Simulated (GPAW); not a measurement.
Consider Li2O (Fm-3m).

```xyz
3
Lattice="0.0000 2.3050 2.3050 2.3050 0.0000 2.3050 2.3050 2.3050 0.0000" Properties=species:S:1:pos:R:3 pbc="T T T"
O     0.0000    0.0000    0.0000
Li    3.4575    3.4575    3.4575
Li    1.1525    1.1525    1.1525
```

Absorber: atom 2, with 4 O at 2.00 Å (tetrahedral, site symmetry -43m). Method: GPAW, PBE, full core hole (charged cell), 24-atom cell with 6.5 Å between holes, 4×4×4 k points, dipole transitions, Gaussian full width 0.9 eV up to 4 eV, rising linearly to 3.5 eV at 25 eV.

What does the Li K edge look like?

Main maxima up to 24 eV above the zero (height): 1.4 eV (2.48), 3.2 eV (0.86), 5.2 eV (3.71), 13.0 eV (0.85) and 17.1 eV (1.03). A K edge sees empty p states on the absorber. The total-energy difference plus the lowest empty eigenvalue puts the zero at 60.05 eV. One term is added: -3.34 eV, since the hole is spin-paired here and a spin-polarised one costs that much less in the free atom (computed apart). The photon energy is then 56.71 eV. The tabulated edge of the element is 54.7 eV. The functional and the charged cell's background leave an error of a few eV in such absolute values.

The Li K spectrum (energy from the lowest empty level; intensity scaled to a mean of 1 over the first 20 eV):

```csv
E (eV),intensity
-2.0,0.00
-1.0,0.00
0.0,0.23
1.0,1.89
2.0,1.44
3.0,0.78
4.0,0.74
5.0,3.58
6.0,1.91
7.0,0.87
8.0,0.46
9.0,0.48
10.0,0.32
11.0,0.47
12.0,0.72
13.0,0.85
14.0,0.75
15.0,0.65
16.0,0.84
17.0,1.03
18.0,0.91
19.0,0.71
20.0,0.56
21.0,0.44
22.0,0.35
23.0,0.29
24.0,0.25
25.0,0.25
26.0,0.25
27.0,0.24
28.0,0.22
29.0,0.22
```

The mesh is coarse (0.30 Å⁻¹ between points), so small maxima may be mesh ripples. The structure is a published determination, not relaxed.

Measured cost of the runs behind these results (GPAW, PBE, Li2O, cutoff 500 eV), all on 4 MPI ranks of Intel Xeon Platinum 8559C (Emerald Rapids), shared host:

| run | atoms | k-mesh | spectrum's k-mesh | empty bands | core hole | wall time |
| --- | --- | --- | --- | --- | --- | --- |
| SCF | 3 | 9×9×9 | – | – | – | 5.3 s |
| core-level spectrum | 24 | 4×4×4 | 4×4×4 | 119 | FCH | 96 s |

[Banner, clock and machine lines of the logs are left out without a mark of their own.]

[Logs are printed without paths, hosts, clocks, repeated set-up lines and the standing remarks that a program may print on its own settings, such as how far it seeks lower states.]

[Hosts, paths, dates, database ids (printed as entryN), source tags and the programs' standing remarks are cut or masked in the printed files.]

[Lists of maxima count a maximum above −3 eV only where it reaches 4 % of the highest in the window and stands out from its surroundings by 2 % of it (1.5 % where it reaches 55 %); shoulders and weaker maxima are passed over, and of the rest the first, up to two pre-edge ones and the few strongest are named.]
